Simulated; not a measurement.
# YCrB4 (Pbam): the dielectric response by several routes, part 2 of 2

How strongly does YCrB4 (Pbam) screen? Routes: perturbation theory, a sum over states and the RPA step of G0W0.

Linear response on LDA, plane waves, PAW. Known limits of the many-body steps: not at the basis limit; mesh may overstate the screening; no spin polarisation; d states lean on the start; no spin-orbit coupling; coarse k mesh.

So far. Step 2 (Response to a homogeneous field): One over ε∞ averages 0.02, well under the quarter of exact exchange in PBE0, which by this rule of thumb may open the gap too far.

**3. Independent-particle spectrum**

The independent-particle spectrum shows where the oscillator strength lies, before excitons and local fields.

This step: independent-particle optics on LDA, plane waves, PAW.

Input file input.yaml:

```yaml
crystal:
  lattice:
    - [5.972, 0.0, 0.0]
    - [0.0, 11.46, 0.0]
    - [0.0, 0.0, 3.461]
  atoms:
    - { symbol: "Y", position: [0.1241200588, 0.1503666468, 0.0] }
    - { symbol: "Y", position: [0.8758799412, 0.8496333532, 0.0] }
    - { symbol: "Y", position: [0.6241200588, 0.3496333532, 0.0] }
    - { symbol: "Y", position: [0.3758799412, 0.6503666468, 0.0] }
    - { symbol: Cr, position: [0.1201299695, 0.421778839, 0.0] }
    - { symbol: Cr, position: [0.8798700305, 0.578221161, 0.0] }
    - { symbol: Cr, position: [0.6201299695, 0.078221161, 0.0] }
    - { symbol: Cr, position: [0.3798700305, 0.921778839, 0.0] }
    - { symbol: B, position: [0.2788786994, 0.3166664433, 0.5] }
    - { symbol: B, position: [0.7211213006, 0.6833335567, 0.5] }
    - { symbol: B, position: [0.7788786994, 0.1833335567, 0.5] }
    - { symbol: B, position: [0.2211213006, 0.8166664433, 0.5] }
    - { symbol: B, position: [0.4755978637, 0.1912257198, 0.5] }
    - { symbol: B, position: [0.5244021363, 0.8087742802, 0.5] }
    - { symbol: B, position: [0.9755978637, 0.3087742802, 0.5] }
    - { symbol: B, position: [0.0244021363, 0.6912257198, 0.5] }
    - { symbol: B, position: [0.3876900752, 0.0465439877, 0.5] }
    - { symbol: B, position: [0.6123099248, 0.9534560123, 0.5] }
    - { symbol: B, position: [0.8876900752, 0.4534560123, 0.5] }
    - { symbol: B, position: [0.1123099248, 0.5465439877, 0.5] }
    - { symbol: B, position: [0.3611603252, 0.4674623972, 0.5] }
    - { symbol: B, position: [0.6388396748, 0.5325376028, 0.5] }
    - { symbol: B, position: [0.8611603252, 0.0325376028, 0.5] }
    - { symbol: B, position: [0.1388396748, 0.9674623972, 0.5] }
kpoints:
  mp_grid: { grid: [4, 2, 6] }
hamiltonian:
  xc: lda
scf:
  occupations: { method: fixed }
  n_extra_bands: 162
output:
  optics: { e_range: [0, 25], de: 0.1, sigma: 0.2 }
```

Launch:

```
$ dft run input.yaml --threads 2 --pin off --max-ram 92160MiB --backend cuda --events-out ev --progress --plain --runs-dir out --devices 1 --max-vram 13GiB
```

Numbers of over 12 decimals in the logs are rounded to 6 here.

The log of the run:

```text
[...]
GPUs: using 1 of 1 available (devices: 1).
[...]
GPU FFT provider: cuFFT
GPU libraries: cuBLAS 13.8.2, cuFFT 12.4.0, cuSOLVER 12.3.4
Crystal: 24 atoms, lattice volume = 236.868 Å³
Basis set: ecut = 420 eV, 4603 PW (Γ)
Bands: 236, of which v1, the nominal top of the filled ones, is band 74 counted from 1 (73 counted from 0)
Symmetry: 8 space group operations
[...]
k-points: 24 of 48
[...]
GPU buffer pool allocated for 76800 grid points (all kernels)
[...]
SCF iter   1: F=—  HF=-30687.694438 eV  |F-HF|=—  |Δ(HF+E_count)|=         —  Δρ=1.04e-2  dr2=2.61e-1  ethr=1.77e-3  ⟨swp⟩=4.0  Hψ=18756  notcnv=0  defer=3777
[...]
SCF iter  12: F=-30687.633511 eV  HF=-30687.633511 eV  |F-HF|=7.28e-12  |Δ(HF+E_count)|=  1.24e-10  Δρ=4.06e-8  dr2=5.07e-12  ethr=1.00e-12  ⟨swp⟩=2.0  Hψ=7440  notcnv=0
SCF 1 converged in 12 iterations: F = -30687.633511 eV  dr2 = 5.07e-12
[...]
Optics k sum: 0 of 24 k-points
Optics k sum: 2 of 24 k-points
[...]
Optics k sum: 24 of 24 k-points
[...]
SCF converged after 12 iterations
Free energy (F): -30687.633511 eV
[...]
Internal energy: -30687.633511 eV  (E = F + TS)
E sigma→0 (E₀):  -30687.633511 eV
Fermi energy:    13.474778 eV
[...]
--- Band table (eV; the first three rows and the last of 24) ---
  k-point 0: bands = [... 70 lower, 12.4133, 12.9805, 13.1838, 13.2068, 14.3578, 14.3863, 14.6713, 14.7388, ... 158 higher]
  k-point 1: bands = [... 70 lower, 12.5512, 13.0331, 13.1013, 13.1923, 13.8435, 14.2220, 14.3545, 14.4124, ... 158 higher]
  k-point 2: bands = [... 70 lower, 12.4477, 12.9899, 13.0237, 13.1174, 13.6451, 13.9131, 14.1397, 14.2386, ... 158 higher]
  k-point 23: bands = [... 70 lower, 12.0632, 12.0632, 13.0194, 13.0194, 13.7527, 13.7527, 14.6456, 14.6456, ... 158 higher]
```

Run time: 2.1 min. Hardware: 1 × NVIDIA H100 80GB HBM3 (shared by 6 runs) with 2 threads of AMD EPYC 7R13 (Zen 3), shared host; peak memory 5.3 GiB.

This step gave:

| Item | Value |
| --- | --- |
| ε∞ without local fields (xx, yy, zz) | 58.68, 43.55, 39.39 |
| electrons in the f-sum (xx, yy, zz) | 112.5, 112.7, 112.1 |
| bands in the explicit sum (the static value is completed to all bands) | 236 |

The sum gives ε∞ = 58.68, 43.55 and 39.39 without local fields.

Independent particles, no local fields, Gaussian width 0.2 eV. ε₂ against photon energy; read off at these points:

| photon energy (eV) | xx | yy | zz |
| --- | --- | --- | --- |
| 0.0 | 0 | 0 | 0 |
| 0.7 | 40.4 | 30.1 | 25.5 |
| 1.0 | 31.9 | 42.2 | 32.6 |
| 1.2 | 30.2 | 38.6 | 34.1 |
| 2.0 | 20.4 | 21.8 | 21.6 |
| 3.0 | 13.4 | 11.4 | 15.7 |
| 4.0 | 9.50 | 10.3 | 17.3 |
| 5.0 | 8.17 | 7.81 | 10.8 |
| 6.0 | 8.06 | 7.14 | 6.97 |
| 7.0 | 7.03 | 6.86 | 5.51 |
| 8.0 | 7.94 | 7.98 | 5.62 |
| 9.0 | 7.13 | 7.16 | 5.80 |
| 10.0 | 5.45 | 5.79 | 5.13 |
| 11.0 | 3.91 | 3.95 | 3.54 |
| 12.0 | 3.10 | 3.16 | 2.19 |
| 13.0 | 2.40 | 2.43 | 1.71 |
| 14.0 | 1.46 | 1.49 | 1.27 |
| 15.0 | 1.15 | 1.12 | 1.05 |
| 16.0 | 0.845 | 0.883 | 0.866 |
| 17.0 | 0.737 | 0.800 | 0.736 |
| 18.0 | 0.610 | 0.607 | 0.637 |
| 19.0 | 0.550 | 0.565 | 0.656 |
| 20.0 | 0.424 | 0.450 | 0.484 |
| 21.0 | 0.342 | 0.368 | 0.419 |
| 22.0 | 0.549 | 0.557 | 0.674 |
| 23.0 | 0.653 | 0.602 | 0.793 |
| 24.0 | 0.573 | 0.574 | 0.758 |
| 25.0 | 0.626 | 0.668 | 0.980 |

Independent particles, no local fields, Gaussian width 0.2 eV. Loss function against photon energy; read off at these points:

| photon energy (eV) | xx | yy | zz |
| --- | --- | --- | --- |
| 0.0 | 0 | 0 | 0 |
| 1.0 | 0.0231 | 0.0162 | 0.0164 |
| 2.0 | 0.0480 | 0.0441 | 0.0381 |
| 3.0 | 0.0731 | 0.0822 | 0.0531 |
| 4.0 | 0.100 | 0.0934 | 0.0571 |
| 5.0 | 0.116 | 0.121 | 0.0872 |
| 6.0 | 0.122 | 0.138 | 0.124 |
| 7.0 | 0.129 | 0.135 | 0.177 |
| 8.0 | 0.126 | 0.125 | 0.176 |
| 9.0 | 0.138 | 0.138 | 0.171 |
| 10.0 | 0.153 | 0.138 | 0.163 |
| 11.0 | 0.177 | 0.191 | 0.201 |
| 12.0 | 0.219 | 0.216 | 0.221 |
| 13.0 | 0.236 | 0.236 | 0.322 |
| 14.0 | 0.269 | 0.285 | 0.399 |
| 15.0 | 0.416 | 0.390 | 0.647 |
| 16.0 | 0.555 | 0.578 | 0.757 |
| 17.0 | 0.843 | 0.823 | 1.12 |
| 18.0 | 1.29 | 1.19 | 1.54 |
| 19.0 | 1.74 | 1.66 | 1.52 |
| 19.8 | 2.23 | 2.16 | 1.88 |
| 20.0 | 2.36 | 2.21 | 1.83 |
| 20.2 | 2.49 | 2.28 | 1.72 |
| 20.3 | 2.49 | 2.30 | 1.65 |
| 21.0 | 1.65 | 1.77 | 1.24 |
| 22.0 | 0.856 | 0.908 | 0.840 |
| 23.0 | 0.929 | 1.02 | 0.774 |
| 24.0 | 0.851 | 0.872 | 0.716 |
| 25.0 | 0.554 | 0.588 | 0.741 |

**4. RPA screening from the G0W0 run**

Now the one-shot GW correction: screening in the RPA, then the self-energy of the levels asked for.

This step: G0W0 on LDA, plane waves, PAW.

Edit input.yaml of step 3 so:

```diff
@@ -31,3 +31,3 @@
 kpoints:
-  mp_grid: { grid: [4, 2, 6] }
+  mp_grid: { grid: [2, 2, 4] }
 hamiltonian:
@@ -36,4 +36,7 @@
   occupations: { method: fixed }
-  n_extra_bands: 162
-output:
-  optics: { e_range: [0, 25], de: 0.1, sigma: 0.2 }
+gw:
+  n_empty_bands: 988
+  ecut_chi: 150.0
+  qp_bands: [v4, c4]
+  qp_kpoints: band_edges
+  screening: { model: contour_deformation }
```

The log of the run:

```text
GPUs: using 1 of 1 available (devices: 1).
[...]
GPU FFT provider: cuFFT
GPU libraries: cuBLAS 13.8.2, cuFFT 12.4.0, cuSOLVER 12.3.4
Crystal: 24 atoms, lattice volume = 236.868 Å³
Basis set: ecut = 420 eV, 4603 PW (Γ)
Bands: 98, of which v1, the nominal top of the filled ones, is band 74 counted from 1 (73 counted from 0)
Symmetry: 8 space group operations
[...]
k-points: 12 of 16
[...]
0    78     14.7348   -12.6033    -4.9063   -18.0445  0.7159    15.2769    15.2697  root
[...]
11    75     13.7400   -21.0115    -4.1913   -26.1439  0.6231    14.6845    14.6810  root
    11    76     13.7400   -21.0115    -4.1913   -26.1439  0.6231    14.6845    14.6810  root
    11    77     14.6287   -17.8450    -5.8135   -24.4767  0.6292    15.4283    15.4468  root
    11    78     14.6287   -17.8450    -5.8135   -24.4767  0.6292    15.4283    15.4468  root
[key lines of the parts left out:]
SCF converged after 8 iterations
Free energy (F): -30687.602030 eV
Fermi energy:    13.374563 eV
```

Wall time 2.2 min (1 × NVIDIA H100 80GB HBM3 (shared by 6 runs) with 2 threads); peak memory 4.3 GiB.

Numbers from this step:

```yaml
bands_summed: 1062
rpa_eps_infinity_on_this_mesh_eigenvalues: 40.39, 41.49, 46.89
plane_waves_in_the_screening_matrix: 987
g0w0_gap_on_the_mesh: 0.3382 eV
k_of_the_valence_top: -0.5, -0.5, 0
k_of_the_conduction_bottom: 0, 0, 0.25
starting_gap_on_the_mesh: 0.2907 eV
least_direct_g0w0_gap_on_the_computed_points: 0.4469 eV
```

The gap on the mesh goes from 0.29 eV to 0.34 eV, a correction of +0.05 eV. Between the two edge states, bare exchange in place of the xc potential would open the gap by 4.04 eV, and correlation takes back 3.99 eV.

Mean over the mesh in bins of 0.25 1/Å. The static inverse dielectric function, diagonal by length of q+G:

| length of q+G (Å⁻¹) | static inverse dielectric function, diagonal |
| --- | --- |
| 0.27 | 0.0462 |
| 0.54 | 0.0857 |
| 0.74 | 0.128 |
| 1.01 | 0.196 |
| 1.25 | 0.258 |
| 1.50 | 0.331 |
| 1.75 | 0.401 |
| 2.00 | 0.467 |
| 2.25 | 0.530 |
| 2.49 | 0.585 |
| 2.75 | 0.637 |
| 3.00 | 0.683 |
| 3.26 | 0.724 |
| 3.50 | 0.760 |
| 3.75 | 0.794 |
| 4.00 | 0.823 |
| 4.25 | 0.850 |
| 4.50 | 0.875 |
| 4.76 | 0.896 |
| 5.00 | 0.914 |
| 5.25 | 0.929 |
| 5.50 | 0.942 |
| 5.75 | 0.952 |
| 6.00 | 0.961 |
| 6.20 | 0.967 |

**5. The values together**

Times are wall times on 1 × NVIDIA H100 80GB HBM3 (shared by 6 runs) with 2 threads of AMD EPYC 7R13 (Zen 3), shared host, good to a factor of about two.

| method | mesh | ε∞, low | middle | high | mean | time |
| --- | --- | --- | --- | --- | --- | --- |
| perturbation theory (local fields and xc kernel) | 4×2×6 (response on 960 points) | 37.63 | 39.19 | 55.04 | 43.95 | 2.2 min |
| sum over states (no local fields) | 4×2×6 | 39.39 | 43.55 | 58.68 | 47.21 | 2.1 min |
| RPA with local fields, on the GW mesh | 2×2×4 | 40.39 | 41.49 | 46.89 | 42.92 | 2.2 min |

**6. Results**

```yaml
perturbation_theory_local_fields_and_xc_kernel: 37.63, 39.19, 55.04
sum_over_states_no_local_fields: 39.39, 43.55, 58.68
rpa_with_local_fields_on_the_gw_mesh: 40.39, 41.49, 46.89
```

Mean Born effective charge: Y1 3.91, Cr5 -3.48, B9 -0.38, B13 -0.10, B17 0.05, B21 0.01 e. The ε₂ (xx) has its highest peak at 0.7 eV. The loss function (xx) has its highest peak at 20.2 eV. The sum without local fields gives 47.21 in the mean against 43.95 by perturbation theory; local fields lower ε∞ and the xc kernel gives part of it back, though the sum also carries the error of its own mesh. The RPA values on the 2×2×4 mesh average 0.98 times those of perturbation theory (means 42.92 and 43.95, which can hide unlike anisotropies). Without the xc kernel RPA should lie a little lower, and the mean does, by little. LDA usually puts the gap too low, which tends to raise ε∞. Ions are clamped, so the lattice part of the static constant is not in these numbers.

[Paths, hosts, dates, memory and timing lines, banners, echoed tables and standing remarks are left out of the program output.]

[Logs are printed without paths, hosts, clocks, repeated set-up lines and the standing remarks that a program may print on its own settings, such as how far it seeks lower states.]

[Runs of the session that timed out or met a known fault of the program may be left out.]

[Cells called generated may have been cut or substituted from an entry of the Crystallography Open Database or the Materials Project.]

[Hosts, paths, dates, database ids (printed as entryN), source tags and the programs' standing remarks are cut or masked in the printed files.]
